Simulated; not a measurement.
# Sn_Li (−1) in a 54-atom cell of LiF (Fm-3m)

Aim: the structure, spin and electronic states of Sn_Li in LiF (Fm-3m) with charge −1. The model is a cell of 54 host atoms with 1 Li taken out and 1 Sn put in.

Program: an electronic-structure code. Level of theory: plane-wave PAW DFT, PBEsol; relaxation and single points of a defect supercell at fixed charge in a uniform background. Results are calculated unless marked as measured.

## Step 1: Set-up

The cell holds 54 atoms: 26 Li, 27 F and 1 Sn. Its edges and angles: a = 8.499 Å, b = 8.499 Å, c = 8.499 Å, α = 60.0°, β = 60.0°, γ = 60.0°. It derives from LiF (space group Fm-3m). Nearest the centre at fractional (0.667, 0.667, 0.333): Sn51 at 0.00 Å, F28 at 2.00 Å, F34 at 2.00 Å, F32 at 2.00 Å, F44 at 2.00 Å, F46 at 2.00 Å, F50 at 2.00 Å, Li13 at 2.83 Å. The cell carries charge −1.

Structure file:

```xyz
54
Lattice="0.0000 6.0099 6.0099 6.0099 0.0000 6.0099 6.0099 6.0099 0.0000" Properties=species:S:1:pos:R:3 pbc="T T T"
Li    0.0000    0.0000    0.0000
F     2.0033    2.0033    2.0033
Li    2.0033    2.0033    0.0000
F     4.0066    4.0066    2.0033
Li    4.0066    4.0066    0.0000
F     6.0099    6.0099    2.0033
Li    2.0033    0.0000    2.0033
F     4.0066    2.0033    4.0066
Li    4.0066    2.0033    2.0033
F     6.0099    4.0066    4.0066
Li    6.0099    4.0066    2.0033
F     8.0132    6.0099    4.0066
Li    4.0066    0.0000    4.0066
F     6.0099    2.0033    6.0099
Li    6.0099    2.0033    4.0066
F     8.0132    4.0066    6.0099
Li    8.0132    4.0066    4.0066
F    10.0165    6.0099    6.0099
Li    0.0000    2.0033    2.0033
F     2.0033    4.0066    4.0066
Li    2.0033    4.0066    2.0033
F     4.0066    6.0099    4.0066
Li    4.0066    6.0099    2.0033
F     6.0099    8.0132    4.0066
Li    2.0033    2.0033    4.0066
F     4.0066    4.0066    6.0099
Li    4.0066    4.0066    4.0066
F     6.0099    6.0099    6.0099
Li    6.0099    6.0099    4.0066
F     8.0132    8.0132    6.0099
Li    4.0066    2.0033    6.0099
F     6.0099    4.0066    8.0132
Li    6.0099    4.0066    6.0099
F     8.0132    6.0099    8.0132
Li    8.0132    6.0099    6.0099
F    10.0165    8.0132    8.0132
Li    0.0000    4.0066    4.0066
F     2.0033    6.0099    6.0099
Li    2.0033    6.0099    4.0066
F     4.0066    8.0132    6.0099
Li    4.0066    8.0132    4.0066
F     6.0099   10.0165    6.0099
Li    2.0033    4.0066    6.0099
F     4.0066    6.0099    8.0132
Li    4.0066    6.0099    6.0099
F     6.0099    8.0132    8.0132
Li    6.0099    8.0132    6.0099
F     8.0132   10.0165    8.0132
Li    4.0066    4.0066    8.0132
F     6.0099    6.0099   10.0165
Sn    6.0099    6.0099    8.0132
F     8.0132    8.0132   10.0165
Li    8.0132    8.0132    8.0132
F    10.0165   10.0165   10.0165
```

Known beforehand: the electronic dielectric constant, 2.09, and the static one, 9.46, from a response run on this crystal (DFPT, PBEsol) at that run's own cell.

The cell's shortest repeat is 8.5 Å.

## Step 2: Geometry, PBEsol

Each atom starts 0.05 Å or so off its site in a random direction: a symmetric start keeps its symmetry, and would miss off-centre moves and Jahn–Teller distortions. Forces are taken at one point at (¼, ¼, ¼). The cell holds 1 electron more than the neutral one, with a uniform background that keeps it neutral on the whole.

The input, qm1.relax/input.yaml:

```yaml
crystal:
  lattice:
    - [0.0, 2.00329385, 2.00329385]
    - [2.00329385, 0.0, 2.00329385]
    - [2.00329385, 2.00329385, 0.0]
  atoms:
    - { symbol: Li, position: [0.0, 0.0, 0.0] }
    - { symbol: F, position: [0.5, 0.5, 0.5] }
  supercell: [3, 3, 3]
  defects: [{ substitution: { at: 50, symbol: Sn } }]
total_charge: -1
basis:
  ecutwfc: 420
  xc_grid: 2
hamiltonian:
  xc: pbesol
  pseudopotentials: { kind: paw, paw: { folder: soft_1 }, xc_functional: pbe }
kpoints:
  mp_grid: { grid: [1, 1, 1], shift: [0.25, 0.25, 0.25] }
scf:
  occupations: { method: fixed }
  max_iter: 80
output:
  forces: true
  charged_corrections: { epsilon: 2.09, static_epsilon: 9.46 }
relax:
  f_tol: 0.02
  max_steps: 80
  random_displacement: { amplitude: 0.05, seed: 920 }
checkpoint:
  write: "../qm1.relax.run"
  compress: false
  write_wavefunctions: true
  write_every: 100000
```

Command:

```sh
$ dft run input.yaml --threads 4 --pin off --max-ram 7536MiB --backend cpu --events-out ev --progress --plain --runs-dir out
```

Numbers of over 12 decimals in the logs are rounded to 6 here.

The log of the run:

```text
[... repeated set-up lines and file paths are left out, and long positions are rounded to six places ...]
Engine: dft, aarch64-unknown-linux-gnu
Pseudopotentials: kind: paw
Pseudopotential: Li, paw, valence charge 3, recommended cutoff 420 eV (normal), soft_1/Li.paw
Pseudopotential: F, paw, valence charge 7, recommended cutoff 420 eV (normal), soft_1/F.paw
Pseudopotential: Sn, paw, valence charge 14, recommended cutoff 420 eV (normal), soft_1/Sn.paw
Functional definition: PBEsol
  exchange = pbesol_x
  correlation = pbesol_c
Crystal: 54 atoms, lattice volume = 434.138 Å³
Basis set: ecut = 420 eV, 8441 PW (Γ), exchange–correlation on 120×120×120 points (8 copies of the dense FFT grid, shifted against one another)
Bands: 195, of which v1, the nominal top of the filled ones, is band 141 counted from 1 (140 counted from 0)
Symmetry: 1 space group operations
k-points: 1
Non-local potential: Li, projectors of the file, l = 0: 3, l = 1: 2, l = 2: 1
Non-local potential: F, projectors of the file, l = 0: 2, l = 1: 2, l = 2: 1
Non-local potential: Sn, projectors of the file, l = 0: 2, l = 1: 2, l = 2: 2, l = 3: 1
PAW form: soft (Blöchl's): semilocal exchange-correlation on the pseudo side does not see the compensation charge
PAW frozen core: F, regenerated for the run's functional, and the local potential with it (the file was generated under x = pbe(κ = 0.804, μ = 0.219515), c = pbe(β = 0.066725))
PAW frozen core: Sn, regenerated for the run's functional, and the local potential with it (the file was generated under x = pbe(κ = 0.804, μ = 0.219515), c = pbe(β = 0.066725))
PAW one-centre angular grid: Li, 110 points (default); XC on 64 Gauss nodes
PAW one-centre angular grid: F, 110 points (default); XC on 64 Gauss nodes
PAW one-centre angular grid: Sn, 590 points (default); XC on 64 Gauss nodes
Initial density: superposition of atomic densities (chi_scale 0.1, normalization cell, long waves kept (reshape's long-wave potential 0.50 eV rms))
Initial wavefunctions: pseudopotential atomic-orbital guess
Functional: x = pbesol(κ = 0.804, μ = 0.123457), c = pbesol(β = 0.046)
SCF iter   1: F=—  HF=-32903.665768 eV  |F-HF|=—  |Δ(HF+E_count)|=         —  Δρ=8.33e-2  dr2=2.99e1  ethr=3.10e-3  ⟨swp⟩=5.0  Hψ=621  notcnv=0  defer=51
preconditioner: auto → Resta (q_TF=auto, 2.539 Å⁻¹)  ε∞=3.4  [insulator: Δε(μ)=0.174 eV  Ē_g=14.800 eV  n_scr=112 (ndim 8)  ℏωp=23.0 eV  f_vac=0.000  ε∞_Penn≈3.4]
SCF iter   2: F=—  HF=-32897.787495 eV  |F-HF|=—  |Δ(HF+E_count)|=    5.88e0  Δρ=3.59e-2  dr2=3.67e0  ethr=3.10e-3  ⟨swp⟩=3.0  Hψ=327  notcnv=0  defer=49
SCF iter   3: F=—  HF=-32897.841449 eV  |F-HF|=—  |Δ(HF+E_count)|=   5.40e-2  Δρ=1.47e-2  dr2=6.52e-1  ethr=1.30e-3  ⟨swp⟩=2.0  Hψ=294  notcnv=0  defer=51
SCF iter   4: F=—  HF=-32897.822171 eV  |F-HF|=—  |Δ(HF+E_count)|=   1.93e-2  Δρ=4.16e-3  dr2=6.54e-2  ethr=2.31e-4  ⟨swp⟩=3.0  Hψ=280  notcnv=0  defer=51
SCF iter   5: F=—  HF=-32897.822270 eV  |F-HF|=—  |Δ(HF+E_count)|=   9.93e-5  Δρ=1.25e-3  dr2=3.56e-3  ethr=2.32e-5  ⟨swp⟩=2.0  Hψ=265  notcnv=0  defer=52
SCF iter   6: F=—  HF=-32897.825547 eV  |F-HF|=—  |Δ(HF+E_count)|=   3.28e-3  Δρ=7.59e-4  dr2=1.45e-3  ethr=1.26e-6  ⟨swp⟩=2.0  Hψ=265  notcnv=0  defer=52
SCF iter   7: F=—  HF=-32897.825595 eV  |F-HF|=—  |Δ(HF+E_count)|=   4.80e-5  Δρ=8.26e-5  dr2=2.15e-5  ethr=5.14e-7  ⟨swp⟩=2.0  Hψ=265  notcnv=0  defer=52
SCF iter   8: F=-32897.825615 eV  HF=-32897.825616 eV  |F-HF|=1.43e-6  |Δ(HF+E_count)|=   2.12e-5  Δρ=4.40e-5  dr2=5.49e-6  ethr=3.55e-9  ⟨swp⟩=4.0  Hψ=564  notcnv=0
SCF 1 converged in 8 iterations: F = -32897.825615 eV  dr2 = 5.49e-6
  greatest PAW one-centre occupation: 1.000 electrons in one spin orbital (limit 2), on the Li atom at site 46 (counted from 0), in its partial waves of l = 0
relax step   1: F+E_penalty+E_count = -32897.82561479 eV  Δ(F+E_penalty+E_count) = +0.000e0 eV  max|allowed force component| = 6.221e0 eV/Å  Δτ_max = 0.0000 Å  (8 SCF iters, dr2 threshold 1.00e-5 eV, accepted)
[... the SCF cycles and remarks between the steps are left out from here to the last step ...]
relax step   2: F+E_penalty+E_count = -32903.03640982 eV  Δ(F+E_penalty+E_count) = -5.211e0 eV  max|allowed force component| = 3.394e0 eV/Å  Δτ_max = 0.1953 Å  (8 SCF iters, dr2 threshold 1.00e-4 eV, accepted)
relax step   3: F+E_penalty+E_count = -32905.68152467 eV  Δ(F+E_penalty+E_count) = -2.645e0 eV  max|allowed force component| = 1.517e0 eV/Å  Δτ_max = 0.2000 Å  (6 SCF iters, dr2 threshold 1.00e-4 eV, accepted)
relax step   4: F+E_penalty+E_count = -32906.18092340 eV  Δ(F+E_penalty+E_count) = -4.994e-1 eV  max|allowed force component| = 6.545e-1 eV/Å  Δτ_max = 0.1949 Å  (5 SCF iters, dr2 threshold 1.00e-4 eV, accepted)
relax step   5: F+E_penalty+E_count = -32906.24367452 eV  Δ(F+E_penalty+E_count) = -6.275e-2 eV  max|allowed force component| = 3.848e-1 eV/Å  Δτ_max = 0.2000 Å  (7 SCF iters, dr2 threshold 7.98e-5 eV, accepted)
relax step   6: F+E_penalty+E_count = -32906.23648967 eV  Δ(F+E_penalty+E_count) = +7.185e-3 eV  max|allowed force component| = 6.239e-1 eV/Å  Δτ_max = 0.2000 Å  (7 SCF iters, dr2 threshold 2.76e-5 eV, rejected (line search))
relax step   7: F+E_penalty+E_count = -32906.39434290 eV  Δ(F+E_penalty+E_count) = -1.507e-1 eV  max|allowed force component| = 1.083e-1 eV/Å  Δτ_max = 0.0978 Å  (8 SCF iters, accepted)
relax step   8: F+E_penalty+E_count = -32906.40673725 eV  Δ(F+E_penalty+E_count) = -1.239e-2 eV  max|allowed force component| = 6.587e-2 eV/Å  Δτ_max = 0.0501 Å  (7 SCF iters, dr2 threshold 9.30e-7 eV, accepted)
relax step   9: F+E_penalty+E_count = -32906.43661630 eV  Δ(F+E_penalty+E_count) = -2.988e-2 eV  max|allowed force component| = 9.529e-2 eV/Å  Δτ_max = 0.1105 Å  (8 SCF iters, accepted)
relax step  10: F+E_penalty+E_count = -32906.44756698 eV  Δ(F+E_penalty+E_count) = -1.095e-2 eV  max|allowed force component| = 1.757e-1 eV/Å  Δτ_max = 0.1957 Å  (7 SCF iters, dr2 threshold 3.36e-6 eV, accepted)
relax step  11: F+E_penalty+E_count = -32906.46795336 eV  Δ(F+E_penalty+E_count) = -2.039e-2 eV  max|allowed force component| = 1.096e-1 eV/Å  Δτ_max = 0.0727 Å  (5 SCF iters, dr2 threshold 3.09e-5 eV, accepted)
relax step  12: F+E_penalty+E_count = -32906.47250628 eV  Δ(F+E_penalty+E_count) = -4.553e-3 eV  max|allowed force component| = 3.883e-2 eV/Å  Δτ_max = 0.0286 Å  (5 SCF iters, dr2 threshold 4.67e-6 eV, accepted)
SCF iter   1: F=—  HF=-32906.473815 eV  |F-HF|=—  |Δ(HF+E_count)|=         —  Δρ=1.03e-3  dr2=1.96e-3  ethr=5.73e-6  ⟨swp⟩=5.0  Hψ=345  notcnv=0  defer=52
SCF iter   2: F=—  HF=-32906.474075 eV  |F-HF|=—  |Δ(HF+E_count)|=   2.59e-4  Δρ=5.23e-4  dr2=4.53e-4  ethr=6.95e-7  ⟨swp⟩=2.0  Hψ=293  notcnv=0  defer=52
SCF iter   3: F=—  HF=-32906.474240 eV  |F-HF|=—  |Δ(HF+E_count)|=   1.65e-4  Δρ=1.66e-4  dr2=7.46e-5  ethr=1.61e-7  ⟨swp⟩=2.0  Hψ=282  notcnv=0  defer=47
SCF iter   4: F=—  HF=-32906.474669 eV  |F-HF|=—  |Δ(HF+E_count)|=   4.29e-4  Δρ=3.58e-5  dr2=4.86e-6  ethr=2.65e-8  ⟨swp⟩=2.0  Hψ=262  notcnv=0  defer=47
SCF iter   5: F=—  HF=-32906.474668 eV  |F-HF|=—  |Δ(HF+E_count)|=   1.55e-7  Δρ=1.19e-5  dr2=4.56e-7  ethr=1.72e-9  ⟨swp⟩=2.0  Hψ=282  notcnv=0  defer=47
SCF iter   6: F=—  HF=-32906.474668 eV  |F-HF|=—  |Δ(HF+E_count)|=   9.58e-8  Δρ=6.65e-6  dr2=1.22e-7  ethr=3.55e-11  ⟨swp⟩=4.0  Hψ=564  notcnv=0
SCF iter   7: F=-32906.474668 eV  HF=-32906.474668 eV  |F-HF|=1.62e-9  |Δ(HF+E_count)|=   7.65e-9  Δρ=1.38e-6  dr2=5.49e-9  ethr=3.55e-11  ⟨swp⟩=4.0  Hψ=485  notcnv=0
SCF 13 converged in 7 iterations: F = -32906.474668 eV  dr2 = 5.49e-9
relax step  13: F+E_penalty+E_count = -32906.47466847 eV  Δ(F+E_penalty+E_count) = -2.162e-3 eV  max|allowed force component| = 8.501e-3 eV/Å  Δτ_max = 0.0143 Å  (7 SCF iters, accepted)
NSCF: frozen V_eff on 1 k-points
the band table was solved once a step of the walk had ended and its energy, with any forces and stress, was formed, with the checks that follow a solve (931 applications of the Hamiltonian). They found nothing against the state; [...]
SCF converged after 7 iterations
Free energy (F): -32906.474668 eV
Harris-Foulkes:  -32906.474668 eV  (|F-HF|=1.62e-9)
Internal energy: -32906.474668 eV  (E = F + TS)
E sigma→0 (E₀):  -32906.474668 eV
Fermi energy:    8.400861 eV
--- Per-component energies (eV) ---
  E_band       = -3009.516550
  E_kinetic    = 6014.263717
  E_local      = -18184.332838  (includes V_loc(G=0)·N_el)
  E_nonlocal   = 2015.906709
  E_hartree    = 6476.213224
  E_xc         = -2448.864559
  E_vxc        = -3083.381006  (∫ρ·V_xc dr)
  E_paw        = -10241.733060  (= ΣΔE_a)
  E_vpaw       = -2724.425975  (= ΣTr[D̂ρ^β])
  E_aug_tail   = 0.026311  (compensation charges beyond the density's cutoff)
  E_ewald      = -16539.384964
  E_core_change = 1.430791  (= ΣΔE_core)
  E_smearing   = -0.000000  (= −TS)
  E_closure    = -0.000000  (closes the sum)
  E_deformation_potential = -16.424349  (in the stress; not in F)
  Σ components = -32906.474668   (vs F -32906.474668, Δ=0.00e0)
--- Forces (eV/Å), atoms counted from 1 ---
  atom   1  Li     0.00173542     0.00115106    -0.00111813
  atom   2  F      0.00014985    -0.00027266     0.00079510
  [... 25 atoms left out ...]
  atom  28  F     -0.00415233    -0.00033136     0.00099538
  [... 3 atoms left out ...]
  atom  32  F     -0.00057206     0.00052515    -0.00011055
  [... 1 atom left out ...]
  atom  34  F      0.00833675    -0.00150607     0.00268910
  atom  35  Li    -0.00174297    -0.00169902     0.00220051
  [... 8 atoms left out ...]
  atom  44  F      0.00504354     0.00178412    -0.00144229
  [... 1 atom left out ...]
  atom  46  F     -0.00131461     0.00417259     0.00019984
  atom  47  Li    -0.00135380    -0.00213877     0.00179655
  [... 2 atoms left out ...]
  atom  50  F     -0.00036121     0.00053832     0.00850028
  atom  51  Sn    -0.00361705     0.00220641    -0.00176305
  [... 1 atom left out ...]
  atom  53  Li    -0.00106210    -0.00079047     0.00099856
  [... 1 atom left out ...]
  max |Σ_I F_I| component: 3.38e-5 eV/Å
--- Charged-cell corrections in eV (Makov–Payne, q = -1.000 e, ε = 9.460) ---
  F (periodic)     = -32906.474668  (uncorrected; the corrections below are reported, never added to it)
  E_corr1          = +0.290309  (monopole, q²α_M/2εL)
  F Makov-Payne    = -32906.184359  (F + E_corr1; no measured alignment; for a localised charge, not one spread in a band: unchecked)
  no potential alignment in this run, which stands beside a crystal: run the host's input off dft write-host-input, and read the two finished runs by dft place-levels (neither reads a slab, a wire or a sheet, whose cell leaves a vacuum)
--- Band table (eV) ---
  k-point 0: bands = ["-38.7716", "-38.7466", "-38.6085", "-38.5926", [... 187 left out ...] "19.3417", "19.4421", "19.4429", "19.6295"]
--- Relaxed structure (13 steps of the walk, 12 accepted, 0 SCFs on fresh bases) ---
  F+E_penalty+E_count = -32906.47466847 eV   max|allowed force component| = 8.501e-3 eV/Å
  atoms:
    - { symbol: Li, position: [0.003158, 0.003003, -0.007061] }
    - { symbol: F, position: [0.166230, 0.166306, 0.163992] }
    [... 25 atoms left out ...]
    - { symbol: F, position: [0.468599, 0.469075, 0.547610] }
    [... 3 atoms left out ...]
    - { symbol: F, position: [0.468887, 0.880333, 0.136225] }
    [... 1 atom left out ...]
    - { symbol: F, position: [0.420742, 0.859881, 0.527552] }
    - { symbol: Li, position: [0.321349, 0.659816, 0.677731] }
    [... 8 atoms left out ...]
    - { symbol: F, position: [0.880202, 0.468863, 0.135836] }
    [... 1 atom left out ...]
    - { symbol: F, position: [0.860214, 0.421745, 0.527358] }
    - { symbol: Li, position: [0.660101, 0.321700, 0.677351] }
    [... 2 atoms left out ...]
    - { symbol: F, position: [0.860154, 0.860038, 0.088417] }
    - { symbol: Sn, position: [0.687543, 0.688115, 0.355041] }
    [... 1 atom left out ...]
    - { symbol: Li, position: [0.675316, 0.675298, 0.683566] }
    [... 1 atom left out ...]
```

Elapsed: 48 s, on 4 threads of Arm Neoverse V1, shared host; peak memory 0.84 GiB.

Step by step:

```
step  energy less that of the first step (eV)  largest force component (eV/Å)
   1                                   0.0000                          6.2212
   2                                  -5.2108                          3.3937
   3                                  -7.8559                          1.5165
   4                                  -8.3553                          0.6545
   5                                  -8.4181                          0.3848
   6                                  -8.4109                          0.6239
   7                                  -8.5687                          0.1083
   8                                  -8.5811                          0.0659
   9                                  -8.6110                          0.0953
  10                                  -8.6220                          0.1757
  11                                  -8.6423                          0.1096
  12                                  -8.6469                          0.0388
  13                                  -8.6491                          0.0085
```

Relaxation step 6 was tried and not accepted.

The atoms that moved most (Å, from the sites as typed, ahead of the random displacement, the mean shift of all atoms taken out):

```
atom      dx      dy      dz  length
 F34   0.320  -0.316  -0.319   0.551
 F50  -0.315  -0.314   0.320   0.548
 F46  -0.311   0.321  -0.311   0.545
Sn51   0.254   0.251   0.252   0.437
 F44  -0.378   0.091   0.093   0.400
 F28   0.095   0.092  -0.377   0.399
 F32   0.094  -0.375   0.093   0.398
 F52   0.150   0.150   0.150   0.260
```

The largest force component ends at 0.0085 eV/Å, within the tolerance of 0.02 eV/Å. The energy fell by 8.65 eV, counted from the randomly displaced start.

Neighbours of Sn51 at the end:

```
atom  distance (Å)
 F34         2.220
 F50         2.220
 F46         2.222
 F32         2.639
 F28         2.642
 F44         2.645
Li53         2.690
Li39         2.690
Li15         2.691
```

(Part 1 of 2 ends here.)

[Logs are printed without paths, hosts, clocks, repeated set-up lines and the standing remarks that a program may print on its own settings, such as how far it seeks lower states.]

[Hosts, paths, dates, database ids (printed as entryN), source tags and the programs' standing remarks are cut or masked in the printed files.]

[A defect's name tells the site on which it was built; relaxed atoms can leave that site.]

[For some hosts the program warned that the k-mesh of the response run may be too coarse for force constants and the static dielectric constant; such warnings are not shown here.]
